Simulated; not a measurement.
# Formation energy and levels of the substitutional impurity B_O in Al2O3 (R-3c)

Wanted: the transition levels of a substitutional impurity in Al2O3 (R-3c), from a cell of 80 host atoms with 1 O taken out and 1 B put in.

Main program and level: unnamed code; place-levels on PBEsol runs: charge-transition levels and formation energies with image-charge correction and potential alignment at the atomic sites; PAW set soft_1.

**What experiment says.**

“Multi-petahertz electron interference in Cr:Al2O3 solid-state material” (2018, pmc:5906618) quotes from earlier work for Al2O3, alpha (corundum) (high-purity reference sample): band gap (optical band gap of host from absorption) 8.7 eV [literature value quoted for a high-purity sample; optical absorption edge, temperature …].

### 1. Set-up

The cell holds 80 atoms: 32 Al, 47 O and 1 B. Its edges and angles: a = 10.278 Å, b = 10.278 Å, c = 10.278 Å, α = 55.3°, β = 55.3°, γ = 55.3°. It derives from Al2O3 (space group R-3c). Nearest the centre at fractional (0.625, 0.278, 0.472): B49 at 0.00 Å, Al2 at 1.86 Å, Al41 at 1.86 Å, Al53 at 1.97 Å, Al54 at 1.97 Å, O16 at 2.53 Å, O80 at 2.53 Å, O58 at 2.62 Å.

Screening for the image-charge correction: ε∞ = (3.29, 3.29, 3.26), ε0 = (9.66, 9.66, 11.75), from a response run on this crystal (DFPT, PBEsol) at that run's own cell.

The cell's shortest repeat is 9.5 Å.

### 2. The runs of each charge state

Levels follow from differences of total energies between charge states, each relaxed by itself.

Random displacements of about 0.05 Å break the site symmetry at the start, so that the relaxation can reach a distorted minimum if there is one. Forces are taken at one point at (¼, ¼, ¼). The cell holds 2 electrons more than the neutral one, with a uniform background that keeps it neutral on the whole. The electron count is odd, so at least one spin is unpaired; this run locks the moment at 1 μB.

The sampling was tested on the host first: at the k-points planned (1x1x1 shifted 0.25 0.25 0.25) its energy lies 0.004 eV an atom from the dense-mesh value, under the bound of 0.02 eV set for this test; that bounds the host's error, not the defect's.

One state's input; the others differ in charge, spin, start and seed, and in occupations where the table says so.

File qm2_M1.relax/input.yaml:

```yaml
crystal:
  lattice:
    - [4.77330533, 2.75586912, 8.67524507]
    - [-4.77330533, 2.75586912, 8.67524507]
    - [0.0, -5.51173823, 8.67524507]
  atoms:
    - { symbol: Al, position: [0.3239766, 0.3239766, 0.3239766] }
    - { symbol: Al, position: [0.4260234, 0.4260234, 0.4260234] }
[... 8 atom lines left out ...]
    - { symbol: Al, position: [0.3239766, 0.3239766, 0.8239766] }
[... 4 atom lines left out ...]
    - { symbol: O, position: [0.47208415, 0.125, 0.77791585] }
[... 1 atom line left out ...]
    - { symbol: O, position: [0.375, 0.22208415, 0.52791585] }
[... 1 atom line left out ...]
    - { symbol: O, position: [0.27791585, 0.47208415, 0.625] }
[... 5 atom lines left out ...]
    - { symbol: O, position: [0.47208415, 0.625, 0.27791585] }
[... 14 atom lines left out ...]
    - { symbol: Al, position: [0.8239766, 0.3239766, 0.3239766] }
[... 3 atom lines left out ...]
    - { symbol: O, position: [0.72208415, 0.02791585, 0.375] }
    - { symbol: O, position: [0.97208415, 0.125, 0.27791585] }
    - { symbol: O, position: [0.52791585, 0.375, 0.22208415] }
[... 1 atom line left out ...]
    - { symbol: B, position: [0.625, 0.27791585, 0.47208415] }
    - { symbol: O, position: [0.77791585, 0.47208415, 0.125] }
[... 2 atom lines left out ...]
    - { symbol: Al, position: [0.5739766, 0.0739766, 0.5739766] }
    - { symbol: Al, position: [0.6760234, 0.1760234, 0.6760234] }
[... 2 atom lines left out ...]
    - { symbol: O, position: [0.52791585, 0.375, 0.72208415] }
    - { symbol: O, position: [0.875, 0.22208415, 0.52791585] }
[... 3 atom lines left out ...]
    - { symbol: Al, position: [0.9260234, 0.9260234, 0.4260234] }
[... 2 atom lines left out ...]
    - { symbol: O, position: [0.72208415, 0.52791585, 0.375] }
[... 7 atom lines left out ...]
    - { symbol: Al, position: [0.5739766, 0.5739766, 0.5739766] }
[... 6 atom lines left out ...]
    - { symbol: O, position: [0.77791585, 0.97208415, 0.625] }
  host:
    repeats: [2, 2, 2]
    atoms:
      - { symbol: Al, position: [0.6479532, 0.6479532, 0.6479532] }
      - { symbol: Al, position: [0.8520468, 0.8520468, 0.8520468] }
      # ... 8 more atoms of the perfect host
total_charge: -2
basis:
  ecutwfc: 420
  xc_grid: 2
hamiltonian:
  xc: pbesol
  pseudopotentials: { kind: paw, paw: { folder: soft_1 }, xc_functional: pbe }
kpoints:
  mp_grid: { grid: [1, 1, 1], shift: [0.25, 0.25, 0.25] }
magnetization:
  spin_polarized: true
  initial_magnetization: 1
  spin_locking: { lock_magnetization: hard }
scf:
  occupations: { method: fixed }
  max_iter: 60
output:
  forces: true
  charged_corrections:
    epsilon: [3.29, 3.29, 3.26]
    static_epsilon: [9.66, 9.66, 11.75]
    defect_position: [0.625, 0.277916, 0.472084]
relax:
  f_tol: 0.02
  max_steps: 80
  random_displacement: { amplitude: 0.05, seed: 8203 }
checkpoint:
  write: "../qm2_M1.relax.run"
  compress: false
  write_wavefunctions: true
  write_every: 100000
```

Command:

```
$ dft run input.yaml --threads 4 --pin off --max-ram 7536MiB --backend cpu --events-out ev --progress --plain --runs-dir out
```

Defect states can disperse in a cell of this size, so the energy is taken again at a 2×2×2 shifted mesh, on the relaxed structure.

The run of this state that the levels use, under PBEsol:

File qm2_M1.point/input.yaml:

```yaml
crystal:
  checkpoint: "../qm2_M1.relax.run"
  host: checkpoint
total_charge: -2
basis:
  ecutwfc: 420
  xc_grid: 2
hamiltonian:
  xc: pbesol
  pseudopotentials: { kind: paw, paw: { folder: soft_1 }, xc_functional: pbe }
kpoints:
  mp_grid: { grid: [2, 2, 2], shift: [0.5, 0.5, 0.5] }
magnetization:
  spin_polarized: true
  initial_magnetization: 1
  spin_locking: { lock_magnetization: hard }
scf:
  occupations: { method: fermi_dirac, width: 0.01 }
  max_iter: 60
output:
  forces: true
  eigenvalues: true
  charged_corrections:
    epsilon: [3.29, 3.29, 3.26]
    static_epsilon: [9.66, 9.66, 11.75]
    defect_position: [0.625, 0.277916, 0.472084]
  eigenstates: { localisation: true }
  populations: true
  efg: {}
checkpoint:
  read: "../qm2_M1.relax.run"
  write: "../qm2_M1.point.run"
  compress: false
  write_wavefunctions: false
  write_every: 100000
```

Relaxations under PBEsol at one point at (¼, ¼, ¼); times on 4 threads of Arm Neoverse V1, shared host:

```
charge  moment (μB)  occupations    outcome  steps  largest displacement against the far atoms (Å)     time
    −2            1        fixed  converged      7                                            0.17  1.9 min
    −1            0        fixed  converged      6                                            0.19     50 s
    −1            2        fixed  converged      6                                            0.15  1.7 min
     0            1        fixed  converged      6                                            0.20  3.3 min
     0            3        fixed  converged      5                                            0.19     81 s
    +1            0        fixed  converged     15                                            1.05  1.9 min
    +1            2        fixed  converged     16                                            0.71  4.2 min
```

Single points under PBEsol at a 2×2×2 shifted mesh; times on 4 threads of Arm Neoverse V1, shared host:

```csv
charge,moment (μB),occupations,outcome,time
−2,1,fermi-dirac,converged,1.8 min
−1,0,fermi-dirac,converged,69 s
−1,2,fermi-dirac,converged,2.4 min
0,1,fermi-dirac,converged,2.3 min
0,3,fermi-dirac,converged,2.2 min
+1,0,fermi-dirac,converged,59 s
+1,2,fermi-dirac,converged,2.2 min
```

Distances (Å) from B49 to the nearest atoms after relaxation with PBEsol:

```csv
charge,moment (μB),1.,2.,3.,4.,5.,6.
−2,1,Al 1.90,Al 1.90,Al 1.98,Al 1.98,O 2.73,O 2.73
−1,0,Al 1.95,Al 1.95,Al 2.04,Al 2.04,O 2.65,O 2.65
−1,2,Al 1.94,Al 1.94,Al 2.05,Al 2.05,O 2.67,O 2.67
0,1,Al 1.98,Al 1.98,Al 2.15,Al 2.15,O 2.66,O 2.66
0,3,Al 2.01,Al 2.01,Al 2.10,Al 2.10,O 2.63,O 2.63
+1,0,O 1.61,O 1.69,Al 2.03,Al 2.08,Al 2.10,Al 2.48
+1,2,O 1.52,Al 2.04,Al 2.04,Al 2.14,Al 2.45,O 2.47
```

[end of part 1 of 2]

[Logs are printed without paths, hosts, clocks, repeated set-up lines and the standing remarks that a program may print on its own settings, such as how far it seeks lower states.]

[Hosts, paths, dates, database ids (printed as entryN), source tags and the programs' standing remarks are cut or masked in the printed files.]

[Where a table of states has a column of steps, it counts the stored structures, which are thinned; the runs took as many ionic steps or more.]

[A defect's name tells the site on which it was built; relaxed atoms can leave that site.]

[For some hosts the program warned that the k-mesh of the response run may be too coarse for force constants and the static dielectric constant; such warnings are not shown here.]
